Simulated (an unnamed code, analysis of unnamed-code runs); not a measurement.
Entries from a set of simulations; values are calculated unless marked as measured.

### Mg2TiO4 (Imma), V_O hop (2.7 Å): barriers by charge state

The cell holds 55 atoms: 16 Mg, 8 Ti and 31 O. Its edges and angles: a = 8.408 Å, b = 8.408 Å, c = 8.478 Å, α = 90.0°, β = 90.0°, γ = 89.7°. It derives from Mg2TiO4 (space group Imma). Nearest the centre at fractional (0.622, 0.510, 0.386): O35 at 1.32 Å, Ti24 at 1.52 Å, Mg8 at 1.60 Å, O28 at 2.30 Å, O39 at 2.39 Å, Ti20 at 2.50 Å, Mg12 at 2.52 Å, O52 at 2.56 Å.

* method: plane-wave PAW DFT, PBEsol; nudged elastic band between two relaxed defect structures (and 2 further levels or steps)
* program: the unnamed code and analysis of the unnamed code runs 0.2.0
* settings of one run: cutoff 420 eV, 1×1×1 k-mesh, hop length ideal 2.71565 Å, images 5, climbing True, optimiser quadratic models, initial path idpp, NEB f tol 0.04 eV/Å
* cost: 2 runs, 57 min in all on 4 threads of Arm Neoverse V1, shared host (the runs of this entry)
* notes: One k-point samples the zone, so gaps and level spacings can miss the band edges. The program’s warnings: symmetry auto disabled. Limits: one k-point off the zone centre stands for the whole zone; periodic copies of the defect are only 8.4 Å apart.
* barrier at charge plus 2: 1.44 eV
* barrier at charge 0: 1.91 eV

The barrier is lowest at charge +2 (1.44 eV) and highest at 0 (1.91 eV). No image-charge correction is applied.

[Hosts, paths, dates, database ids (printed as entryN), source tags and the programs' standing remarks are cut or masked in the printed files.]
